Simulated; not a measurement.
**Sb_S in FeAsS (P2_1/c), charge −1**

Wanted: the geometry of Sb_S at charge −1 in FeAsS (P2_1/c), and the states that it brings. We take a cell of 24 host atoms with 1 S taken out and 1 Sb put in.

Main program and level: unnamed code; plane-wave PAW DFT, LDA; relaxation and single points of a defect supercell at fixed charge in a uniform background.

### 1. Set-up

The cell holds 24 atoms: 8 Fe, 8 As, 7 S and 1 Sb. Cell: a = 7.907 Å, b = 6.275 Å, c = 7.890 Å, α = 66.7°, β = 72.5°, γ = 66.5°. It derives from FeAsS (space group P2_1/c). Nearest the centre at fractional (0.519, 0.804, 0.347): Sb24 at 0.00 Å, Fe6 at 2.14 Å, Fe8 at 2.15 Å, Fe1 at 2.16 Å, As11 at 2.37 Å, As9 at 2.98 Å, As14 at 3.01 Å, S20 at 3.10 Å. The cell carries charge −1.

Screening for the image-charge correction: ε∞ = principal values (21.95, 22.17, 24.24), ε0 = principal values (32.80, 34.47, 35.91), computed on the host (DFPT, PBEsol, on the LDA cell), and a cell off the functional's own equilibrium shifts the ionic part.

The cell's shortest repeat is 6.3 Å.

Spin is on, and the cell's moment is fixed at 2 μB.

### 2. Relaxation, LDA

Each atom starts 0.03 Å or so off its site in a random direction. Forces are taken at one point at (¼, ¼, ¼). The cell holds 1 electron more than the neutral one, with a uniform background that keeps it neutral on the whole. The moment is locked at 2 μB to get this spin state; other moments, where tried, are runs of their own.

The input, qm1_M2.relax/input.yaml:

```yaml
crystal:
  lattice:
    - [-2.10569692, 5.54420288, 5.22958476]
    - [3.50863805, 0.0, 5.20205048]
    - [5.61433497, 5.54420288, -0.02753428]
  atoms:
    - { symbol: Fe, position: [0.2501495, 0.95264154, 0.2591486] }
    - { symbol: Fe, position: [0.7501495, 0.45264154, 0.7591486] }
    - { symbol: Fe, position: [0.2498505, 0.54735846, 0.2408514] }
    - { symbol: Fe, position: [0.7498505, 0.04735846, 0.7408514] }
    - { symbol: Fe, position: [0.2591486, 0.03806037, 0.7501495] }
    - { symbol: Fe, position: [0.7591486, 0.53806037, 0.2501495] }
    - { symbol: Fe, position: [0.2408514, 0.46193963, 0.7498505] }
    - { symbol: Fe, position: [0.7408514, 0.96193963, 0.2498505] }
    - { symbol: As, position: [0.17922866, 0.19283249, 0.45363353] }
    - { symbol: As, position: [0.67922866, 0.69283249, 0.95363353] }
    - { symbol: As, position: [0.45363353, 0.67430532, 0.67922866] }
    - { symbol: As, position: [0.95363353, 0.17430532, 0.17922866] }
    - { symbol: As, position: [0.04636647, 0.82569468, 0.82077134] }
    - { symbol: As, position: [0.54636647, 0.32569468, 0.32077134] }
    - { symbol: As, position: [0.32077134, 0.30716751, 0.04636647] }
    - { symbol: As, position: [0.82077134, 0.80716751, 0.54636647] }
    - { symbol: S, position: [0.4812877, 0.19573377, 0.65262121] }
    - { symbol: S, position: [0.9812877, 0.69573377, 0.15262121] }
    - { symbol: S, position: [0.15262121, 0.67035732, 0.4812877] }
    - { symbol: S, position: [0.65262121, 0.17035732, 0.9812877] }
    - { symbol: S, position: [0.34737879, 0.82964268, 0.0187123] }
    - { symbol: S, position: [0.84737879, 0.32964268, 0.5187123] }
    - { symbol: S, position: [0.0187123, 0.30426623, 0.84737879] }
    - { symbol: S, position: [0.5187123, 0.80426623, 0.34737879] }
  supercell: [1, 1, 1]
  defects: [{ substitution: { at: 23, symbol: Sb } }]
total_charge: -1
basis:
  ecutwfc: 420
  xc_grid: 2
hamiltonian:
  xc: lda
  pseudopotentials: { kind: paw, paw: { folder: soft_1 }, xc_functional: pbe }
kpoints:
  mp_grid: { grid: [1, 1, 1], shift: [0.25, 0.25, 0.25] }
magnetization:
  spin_polarized: true
  initial_magnetization: 2
  spin_locking: { lock_magnetization: hard }
scf:
  occupations: { method: fixed }
  max_iter: 60
output:
  forces: true
  charged_corrections:
    epsilon: [[21.97, 0.0, -0.06], [0.0, 24.24, 0.0], [-0.06, 0.0, 22.15]]
    static_epsilon: [[32.93, 0.0, -0.44], [0.0, 35.91, 0.0], [-0.44, 0.0, 34.34]]
relax:
  f_tol: 0.02
  max_steps: 80
  random_displacement: { amplitude: 0.03, seed: 2251 }
checkpoint:
  write: "../qm1_M2.relax.run"
  compress: false
  write_wavefunctions: true
  write_every: 100000
```

The run is started by

```sh
$ dft run input.yaml --threads 4 --pin off --max-ram 15073MiB --backend cpu --events-out ev --progress --plain --runs-dir out
```

Numbers of over 12 decimals in the logs are rounded to 6 here.

The program printed:

```text
[... repeated set-up lines and file paths are left out, and long positions are rounded to six places ...]
Engine: dft, aarch64-unknown-linux-gnu
Pseudopotentials: kind: paw
Pseudopotential: Fe, paw, valence charge 16, recommended cutoff 420 eV (normal), soft_1/Fe.paw
Pseudopotential: As, paw, valence charge 15, recommended cutoff 420 eV (normal), soft_1/As.paw
Pseudopotential: S, paw, valence charge 6, recommended cutoff 420 eV (normal), soft_1/S.paw
Pseudopotential: Sb, paw, valence charge 15, recommended cutoff 420 eV (normal), soft_1/Sb.paw
Functional definition: SPW92
  exchange = slater_x
  correlation = pw_c
Crystal: 24 atoms, lattice volume = 324.920 Å³
Basis set: ecut = 420 eV, 6375 PW (Γ), exchange–correlation on 108×90×108 points (8 copies of the dense FFT grid, shifted against one another)
Bands: 185, of which v1, the nominal top of the filled ones, is band 153 counted from 1 (152 counted from 0)
Symmetry: 1 space group operations
k-points: 1
Non-local potential: Fe, projectors of the file, l = 0: 3, l = 1: 2, l = 2: 3, l = 3: 1
Non-local potential: As, projectors of the file, l = 0: 2, l = 1: 2, l = 2: 3, l = 3: 1
Non-local potential: S, projectors of the file, l = 0: 2, l = 1: 2, l = 2: 1
Non-local potential: Sb, projectors of the file, l = 0: 2, l = 1: 2, l = 2: 2, l = 3: 1
PAW form: soft (Blöchl's): semilocal exchange-correlation on the pseudo side does not see the compensation charge
PAW frozen core: Fe, regenerated for the run's functional, and the local potential with it (the file was generated under x = pbe(κ = 0.804, μ = 0.219515), c = pbe(β = 0.066725))
PAW frozen core: As, regenerated for the run's functional, and the local potential with it (the file was generated under x = pbe(κ = 0.804, μ = 0.219515), c = pbe(β = 0.066725))
PAW frozen core: S, regenerated for the run's functional, and the local potential with it (the file was generated under x = pbe(κ = 0.804, μ = 0.219515), c = pbe(β = 0.066725))
PAW frozen core: Sb, regenerated for the run's functional, and the local potential with it (the file was generated under x = pbe(κ = 0.804, μ = 0.219515), c = pbe(β = 0.066725))
PAW one-centre angular grid: Fe, 590 points (default); XC on 64 Gauss nodes
PAW one-centre angular grid: As, 590 points (default); XC on 64 Gauss nodes
PAW one-centre angular grid: S, 110 points (default); XC on 64 Gauss nodes
PAW one-centre angular grid: Sb, 590 points (default); XC on 64 Gauss nodes
Initial density: superposition of atomic densities (chi_scale 0.1, normalization cell, long waves kept (reshape's long-wave potential 0.09 eV rms))
Starting moments: Σ|m| = 2 μB on 24 of 24 sites
Initial wavefunctions: pseudopotential atomic-orbital guess
Functional: x = slater, c = lda
SCF iter   1: F=—  HF=-85985.183313 eV  |F-HF|=—  |Δ(HF+E_count)|=         —  Δρ=7.85e-2 (↑7.85e-2 ↓7.35e-2)  dr2=1.15e2  dr2_m=1.58e-1  M=2.000 μB ∫|m|=2.003 μB  β_m=0.30  ethr=3.10e-3  ⟨swp⟩=5.0  Hψ=1128  notcnv=0  defer=50
preconditioner: auto → Resta (q_TF=auto, 2.701 Å⁻¹)  ε∞=9.9  [insulator: Δε(μ)=0.110 eV  Ē_g=8.526 eV  n_scr=114 (ndim 8)  ℏωp=25.4 eV  f_vac=0.000  ε∞_Penn≈9.9]
spin=Collinear: Resta preconditioning applied to the charge; magnetization (m = ρ↑ − ρ↓) channel mixes plain (no charge-response kernel on spin).
SCF iter   2: F=—  HF=-85976.010409 eV  |F-HF|=—  |Δ(HF+E_count)|=    9.17e0  Δρ=6.81e-2 (↑5.83e-2 ↓6.81e-2)  dr2=3.54e1  dr2_m=2.78e-1  M=2.000 μB ∫|m|=2.015 μB  β_m=0.26  ethr=3.10e-3  ⟨swp⟩=4.0  Hψ=771  notcnv=0  defer=52
SCF iter   3: F=—  HF=-85972.225438 eV  |F-HF|=—  |Δ(HF+E_count)|=    3.78e0  Δρ=3.20e-2 (↑2.86e-2 ↓3.20e-2)  dr2=1.72e1  dr2_m=2.01e-1  M=2.000 μB ∫|m|=2.021 μB  β_m=0.34  ethr=3.10e-3  ⟨swp⟩=3.0  Hψ=729  notcnv=0  defer=55
SCF iter   4: F=—  HF=-85971.256297 eV  |F-HF|=—  |Δ(HF+E_count)|=   9.69e-1  Δρ=3.94e-2 (↑3.94e-2 ↓3.80e-2)  dr2=2.61e1  dr2_m=7.43e-2  M=2.000 μB ∫|m|=2.045 μB  β_m=0.17  ethr=3.10e-3  ⟨swp⟩=3.0  Hψ=467  notcnv=0  defer=50
SCF iter   5: F=—  HF=-85969.028090 eV  |F-HF|=—  |Δ(HF+E_count)|=    2.23e0  Δρ=1.43e-2 (↑1.43e-2 ↓1.27e-2)  dr2=2.63e0  dr2_m=4.57e-2  M=2.000 μB ∫|m|=2.094 μB  β_m=0.25  ethr=3.10e-3  ⟨swp⟩=2.0  Hψ=430  notcnv=0  defer=46
SCF iter   6: F=—  HF=-85968.713614 eV  |F-HF|=—  |Δ(HF+E_count)|=   3.14e-1  Δρ=1.41e-2 (↑1.16e-2 ↓1.41e-2)  dr2=2.84e0  dr2_m=3.42e-2  M=2.000 μB ∫|m|=2.170 μB  β_m=0.23  ethr=8.61e-4  ⟨swp⟩=3.0  Hψ=458  notcnv=0  defer=59
SCF iter   7: F=—  HF=-85968.630321 eV  |F-HF|=—  |Δ(HF+E_count)|=   8.33e-2  Δρ=8.61e-3 (↑4.52e-3 ↓8.61e-3)  dr2=6.19e-1  dr2_m=2.24e-2  M=2.000 μB ∫|m|=2.198 μB  β_m=0.30  ethr=8.61e-4  ⟨swp⟩=2.0  Hψ=360  notcnv=0  defer=54
SCF iter   8: F=—  HF=-85968.629455 eV  |F-HF|=—  |Δ(HF+E_count)|=   8.66e-4  Δρ=8.89e-3 (↑8.89e-3 ↓7.21e-3)  dr2=1.01e0  dr2_m=8.41e-3  M=2.000 μB ∫|m|=2.211 μB  β_m=0.22  ethr=2.02e-4  ⟨swp⟩=2.5  Hψ=423  notcnv=0  defer=60
SCF iter   9: F=—  HF=-85968.584891 eV  |F-HF|=—  |Δ(HF+E_count)|=   4.46e-2  Δρ=2.46e-3 (↑2.46e-3 ↓1.82e-3)  dr2=6.48e-2  dr2_m=2.41e-3  M=2.000 μB ∫|m|=2.250 μB  β_m=0.29  ethr=2.02e-4  ⟨swp⟩=2.0  Hψ=417  notcnv=0  defer=59
SCF iter  10: F=—  HF=-85968.583400 eV  |F-HF|=—  |Δ(HF+E_count)|=   1.49e-3  Δρ=2.17e-3 (↑1.89e-3 ↓2.17e-3)  dr2=5.06e-2  dr2_m=2.22e-3  M=2.000 μB ∫|m|=2.264 μB  β_m=0.26  ethr=2.12e-5  ⟨swp⟩=2.5  Hψ=415  notcnv=0  defer=60
SCF iter  11: F=—  HF=-85968.581888 eV  |F-HF|=—  |Δ(HF+E_count)|=   1.51e-3  Δρ=1.60e-3 (↑1.08e-3 ↓1.60e-3)  dr2=1.67e-2  dr2_m=1.94e-3  M=2.000 μB ∫|m|=2.271 μB  β_m=0.37  ethr=1.65e-5  ⟨swp⟩=2.0  Hψ=380  notcnv=0  defer=60
SCF iter  12: F=—  HF=-85968.584630 eV  |F-HF|=—  |Δ(HF+E_count)|=   2.74e-3  Δρ=2.00e-3 (↑1.79e-3 ↓2.00e-3)  dr2=5.43e-2  dr2_m=8.25e-4  M=2.000 μB ∫|m|=2.283 μB  β_m=0.25  ethr=5.47e-6  ⟨swp⟩=3.0  Hψ=520  notcnv=0  defer=60  recentre
SCF iter  13: F=—  HF=-85968.582549 eV  |F-HF|=—  |Δ(HF+E_count)|=   2.08e-3  Δρ=7.82e-4 (↑5.55e-4 ↓7.82e-4)  dr2=4.68e-3  dr2_m=4.72e-4  M=2.000 μB ∫|m|=2.289 μB  β_m=0.28  ethr=5.47e-6  ⟨swp⟩=2.5  Hψ=414  notcnv=0  defer=60
SCF iter  14: F=—  HF=-85968.582888 eV  |F-HF|=—  |Δ(HF+E_count)|=   3.39e-4  Δρ=5.95e-4 (↑4.80e-4 ↓5.95e-4)  dr2=3.19e-3  dr2_m=2.86e-4  M=2.000 μB ∫|m|=2.293 μB  β_m=0.29  ethr=1.53e-6  ⟨swp⟩=2.0  Hψ=374  notcnv=0  defer=60
SCF iter  15: F=—  HF=-85968.582730 eV  |F-HF|=—  |Δ(HF+E_count)|=   1.58e-4  Δρ=4.31e-4 (↑2.41e-4 ↓4.31e-4)  dr2=8.17e-4  dr2_m=2.04e-4  M=2.000 μB ∫|m|=2.295 μB  β_m=0.46  ethr=1.04e-6  ⟨swp⟩=2.0  Hψ=378  notcnv=0  defer=60
[...]
SCF iter   6: F=—  HF=-85970.477640 eV  |F-HF|=—  |Δ(HF+E_count)|=   3.69e-7  Δρ=2.72e-5 (↑2.72e-5 ↓2.21e-5)  dr2=8.59e-6  dr2_m=1.07e-7  M=2.000 μB ∫|m|=2.307 μB  β_m=0.32  ethr=2.88e-9  ⟨swp⟩=2.0  Hψ=423  notcnv=0  defer=52
SCF iter   7: F=—  HF=-85970.477639 eV  |F-HF|=—  |Δ(HF+E_count)|=   6.11e-7  Δρ=9.34e-6 (↑9.34e-6 ↓7.70e-6)  dr2=7.69e-7  dr2_m=4.69e-8  M=2.000 μB ∫|m|=2.307 μB  β_m=0.43  ethr=2.81e-9  ⟨swp⟩=2.0  Hψ=369  notcnv=0  defer=52
SCF iter   8: F=—  HF=-85970.477639 eV  |F-HF|=—  |Δ(HF+E_count)|=   6.69e-8  Δρ=1.60e-5 (↑1.48e-5 ↓1.60e-5)  dr2=3.57e-6  dr2_m=1.17e-8  M=2.000 μB ∫|m|=2.307 μB  β_m=0.43  ethr=2.51e-10  ⟨swp⟩=2.0  Hψ=440  notcnv=0  defer=52
SCF iter   9: F=—  HF=-85970.477639 eV  |F-HF|=—  |Δ(HF+E_count)|=   1.72e-7  Δρ=3.49e-6 (↑3.49e-6 ↓2.65e-6)  dr2=1.05e-7  dr2_m=4.64e-9  M=2.000 μB ∫|m|=2.307 μB  β_m=0.59  ethr=3.27e-11  ⟨swp⟩=3.0  Hψ=1240  notcnv=0
SCF iter  10: F=—  HF=-85970.477639 eV  |F-HF|=—  |Δ(HF+E_count)|=   6.04e-8  Δρ=1.01e-5 (↑8.92e-6 ↓1.01e-5)  dr2=1.36e-6  dr2_m=3.05e-9  M=2.000 μB ∫|m|=2.307 μB  β_m=0.36  ethr=3.27e-11  ⟨swp⟩=4.0  Hψ=1095  notcnv=0  recentre
SCF iter  11: F=—  HF=-85970.477639 eV  |F-HF|=—  |Δ(HF+E_count)|=   5.77e-8  Δρ=3.80e-6 (↑3.80e-6 ↓3.43e-6)  dr2=1.97e-7  dr2_m=1.84e-9  M=2.000 μB ∫|m|=2.307 μB  β_m=0.25  ethr=3.42e-11  ⟨swp⟩=2.0  Hψ=618  notcnv=0  defer=52
SCF iter  12: F=-85970.477639 eV  HF=-85970.477639 eV  |F-HF|=2.44e-9  |Δ(HF+E_count)|=   9.63e-9  Δρ=9.27e-7 (↑8.99e-7 ↓9.27e-7)  dr2=5.38e-9  dr2_m=9.81e-10  M=2.000 μB ∫|m|=2.307 μB  ethr=3.27e-11  ⟨swp⟩=3.0  Hψ=890  notcnv=0
SCF 14 converged in 12 iterations: F = -85970.477639 eV  dr2 = 5.38e-9
relax step  14: F+E_penalty+E_count = -85970.47763885 eV  Δ(F+E_penalty+E_count) = -2.654e-4 eV  max|allowed force component| = 8.842e-3 eV/Å  Δτ_max = 0.0035 Å  (12 SCF iters, accepted)
NSCF: frozen V_eff on 1 k-points
the band table was solved once a step of the walk had ended and its energy, with any forces and stress, was formed, with the checks that follow a solve (1528 applications of the Hamiltonian). They found nothing against the state; [...]
SCF converged after 12 iterations
Stability checked in part: among states of this total moment the steps that led to this state did not find it unstable. No probe was made; neither looks for a lower state of another moment (fixed_total_moment; see scf.lower_state_search)
Magnetization: 2.0000 μB (154.0000 up, 152.0000 down)
Absolute magnetization: 2.3239 μB (∫|ρ↑−ρ↓|, with the PAW one-centre terms)
Spin contamination: 0.0291 ħ² per cell (⟨S²⟩ above its minimum at these occupations)
Per-site moments (μB) at R_I (Å): [(0.086453, 0.863554), (0.259637, 0.878606), (0.067610, 0.880973), [... 21 left out ...]
Free energy (F): -85970.477639 eV
Harris-Foulkes:  -85970.477639 eV  (|F-HF|=2.44e-9)
Internal energy: -85970.477639 eV  (E = F + TS)
E sigma→0 (E₀):  -85970.477639 eV
Fermi energy:    15.266917 (↑ 15.266917, ↓ 14.663714) eV
--- Per-component energies (eV) ---
  E_band       = -3250.097885
  E_kinetic    = 4466.590273
  E_local      = -37154.271353  (includes V_loc(G=0)·N_el)
  E_nonlocal   = -118.371311
  E_hartree    = 18015.824543
  E_xc         = -2214.829209
  E_vxc        = -2474.620501  (∫ρ·V_xc dr)
  E_paw        = -34473.339800  (= ΣΔE_a)
  E_vpaw       = -4001.059614  (= ΣTr[D̂ρ^β])
  E_aug_tail   = -0.007399  (compensation charges beyond the density's cutoff)
  E_ewald      = -34513.518700
  E_core_change = 21.445317  (= ΣΔE_core)
  E_smearing   = -0.000000  (= −TS)
  E_closure    = -0.000000  (closes the sum)
  E_deformation_potential = -22.391324  (in the stress; not in F)
  Σ components = -85970.477639   (vs F -85970.477639, Δ=0.00e0)
--- Forces (eV/Å), atoms counted from 1 ---
  atom   1  Fe     0.00214059     0.00039140     0.00045662
  atom   2  Fe     0.00028892    -0.00599508     0.00884256
  atom   3  Fe    -0.00406701    -0.00198042    -0.00430839
  atom   4  Fe    -0.00442068     0.00181895    -0.00413915
  atom   5  Fe     0.00116656     0.00034086     0.00031857
  atom   6  Fe     0.00255871    -0.00210766     0.00133875
  atom   7  Fe    -0.00032565     0.00034330     0.00090699
  atom   8  Fe     0.00475052    -0.00476913     0.00559743
  atom   9  As    -0.00106151     0.00106237    -0.00016180
  atom  10  As     0.00485813    -0.00014728    -0.00242887
  atom  11  As    -0.00038187    -0.00212334    -0.00130466
  atom  12  As    -0.00008974    -0.00338581    -0.00289863
  atom  13  As    -0.00461747     0.00279276     0.00363085
  atom  14  As    -0.00185090     0.00518603     0.00301957
  atom  15  As     0.00131951     0.00394515     0.00124153
  atom  16  As    -0.00368151    -0.00003244     0.00149269
  atom  17  S     -0.00151054    -0.00157266     0.00094066
  atom  18  S      0.00560326    -0.00622345     0.00177383
  atom  19  S      0.00236170     0.00144247     0.00044764
  atom  20  S     -0.00274113    -0.00122815     0.00176912
  atom  21  S     -0.00558799     0.00162591    -0.00437480
  atom  22  S     -0.00242443     0.00278169    -0.00355254
  atom  23  S      0.00088602     0.00249633    -0.00624905
  atom  24  Sb     0.00681229     0.00535568    -0.00235453
  max |Σ_I F_I| component: 1.75e-5 eV/Å
--- Charged-cell corrections in eV (Makov–Payne, q = -1.000 e, ε = [[32.930, 0.000, -0.440], [0.000, 35.910, 0.000], [-0.440, 0.000, 34.340]]) ---
  F (periodic)     = -85970.477639  (uncorrected; the corrections below are reported, never added to it)
  E_corr1          = +0.086556  (monopole, q²α_M/2ε̄L, of the cell on which ε is isotropic)
  F Makov-Payne    = -85970.391083  (F + E_corr1; no measured alignment; for a localised charge, not one spread in a band: unchecked)
  no potential alignment in this run, which stands beside a crystal: run the host's input off dft write-host-input, and read the two finished runs by dft place-levels (neither reads a slab, a wire or a sheet, whose cell leaves a vacuum)
--- Band table (eV) ---
  k-point 0 ↑: bands = ["-71.3168", "-71.3038", "-71.1544", "-71.1488", [... 177 left out ...] "21.2625", "21.7455", "21.8697", "21.9368"]
  k-point 0 ↓: bands = ["-71.0863", "-71.0716", "-71.0698", "-70.9575", [... 177 left out ...] "21.3024", "21.7788", "21.9108", "21.9882"]
--- Relaxed structure (14 steps of the walk, 12 accepted, 0 SCFs on fresh bases) ---
  F+E_penalty+E_count = -85970.47763885 eV   max|allowed force component| = 8.842e-3 eV/Å
  atoms:
    - { symbol: Fe, position: [0.239362, 0.957209, 0.253015] }
    - { symbol: Fe, position: [0.751743, 0.458101, 0.755078] }
    - { symbol: Fe, position: [0.245696, 0.545171, 0.241413] }
    - { symbol: Fe, position: [0.749288, 0.039727, 0.743632] }
    - { symbol: Fe, position: [0.256905, 0.036479, 0.751478] }
    - { symbol: Fe, position: [0.772657, 0.495400, 0.241487] }
    - { symbol: Fe, position: [0.241505, 0.461538, 0.751104] }
    - { symbol: Fe, position: [0.755840, 0.998436, 0.242654] }
    - { symbol: As, position: [0.173739, 0.185641, 0.455382] }
    - { symbol: As, position: [0.680005, 0.683749, 0.954418] }
    - { symbol: As, position: [0.450475, 0.660505, 0.700852] }
    - { symbol: As, position: [0.973763, 0.171533, 0.158818] }
    - { symbol: As, position: [0.044041, 0.828667, 0.822916] }
    - { symbol: As, position: [0.532390, 0.336673, 0.326486] }
    - { symbol: As, position: [0.322951, 0.309630, 0.045721] }
    - { symbol: As, position: [0.824576, 0.814457, 0.541819] }
    - { symbol: S, position: [0.481528, 0.186720, 0.654924] }
    - { symbol: S, position: [0.976773, 0.689062, 0.153339] }
    - { symbol: S, position: [0.151632, 0.668382, 0.480593] }
    - { symbol: S, position: [0.657282, 0.170336, 0.981118] }
    - { symbol: S, position: [0.346577, 0.833002, 0.019670] }
    - { symbol: S, position: [0.846172, 0.327922, 0.516674] }
    - { symbol: S, position: [0.018416, 0.314976, 0.838176] }
    - { symbol: Sb, position: [0.521732, 0.811056, 0.355490] }
```

Run time: 3.8 min. Hardware: 4 threads of Arm Neoverse N1, shared host; peak memory 1 GiB.

Step by step:

```csv
step,energy less that of the first step (eV),largest force component (eV/Å)
1,0.0000,6.6060
2,-1.6062,0.5954
3,-1.7167,0.3524
4,-1.7471,0.1241
5,-1.7482,0.2569
6,-1.7721,0.3592
7,-1.8012,0.4662
8,-1.7293,1.4661
9,-1.8678,0.2710
10,-1.8651,0.2533
11,-1.8920,0.0892
12,-1.8928,0.1034
13,-1.8946,0.0339
14,-1.8949,0.0088
```

Relaxation steps 8, 10 were tried and not accepted.

The atoms that moved most (Å, from the sites as typed, ahead of the random displacement, the mean shift of all atoms taken out):

```csv
atom,dx,dy,dz,length
Fe8,0.063,0.043,0.269,0.279
Fe6,-0.220,0.027,-0.151,0.268
As12,-0.160,-0.002,0.092,0.184
As11,0.086,0.102,-0.089,0.161
As14,0.107,-0.046,-0.016,0.117
Sb24,0.070,0.061,0.051,0.106
Fe1,0.011,-0.094,-0.032,0.100
S23,-0.007,-0.053,0.055,0.076
```

Final coordinates:

```xyz
24
Lattice="-2.1057 5.5442 5.2296 3.5086 0.0000 5.2021 5.6143 5.5442 -0.0275" Properties=species:S:1:pos:R:3 pbc="T T T"
Fe    4.2750    2.7298    6.2242
Fe    4.2636    8.3541    6.2936
Fe    2.7508    2.7006    4.1142
Fe    2.7366    8.2771    4.1047
Fe    3.8061    5.5907    1.5126
Fe    1.4670    5.6226    6.6111
Fe    5.3278    5.5032    3.6432
Fe    3.2739    5.5359    9.1400
As    2.8422    3.4880    1.8618
As    6.3256    9.0616    7.0868
As    5.3037    6.3832    5.7725
As   -0.5569    6.2793    5.9803
As    7.4349    4.8066    4.5184
As    1.8932    4.7618    4.5266
As    0.6630    2.0440    3.2983
As    4.1633    7.5756    8.5341
S     3.3181    6.3007    3.4715
S     1.2218    6.2656    8.6884
S     4.7240    3.5052    4.2567
S     4.7219    9.0836    4.2964
S     2.3034    2.0305    6.1452
S     2.2696    7.5559    6.1168
S     5.7722    4.7491    1.7118
Sb    3.7429    4.8635    6.9378
```

The largest force component ends at 0.0088 eV/Å, within the tolerance of 0.02 eV/Å. The energy fell by 1.89 eV, counted from the randomly displaced start.

Neighbours of Sb24 at the end:

```csv
atom,distance (Å)
Fe1,2.312
Fe8,2.350
Fe6,2.421
As11,2.471
As9,2.951
As14,3.041
S20,3.118
S19,3.162
As16,3.175
S22,3.177
```

(Continued in part 2 of 2.)

[Logs are printed without paths, hosts, clocks, repeated set-up lines and the standing remarks that a program may print on its own settings, such as how far it seeks lower states.]

[Hosts, paths, dates, database ids (printed as entryN), source tags and the programs' standing remarks are cut or masked in the printed files.]

[A defect's name tells the site on which it was built; relaxed atoms can leave that site.]

[For some hosts the program warned that the k-mesh of the response run may be too coarse for force constants and the static dielectric constant; such warnings are not shown here.]
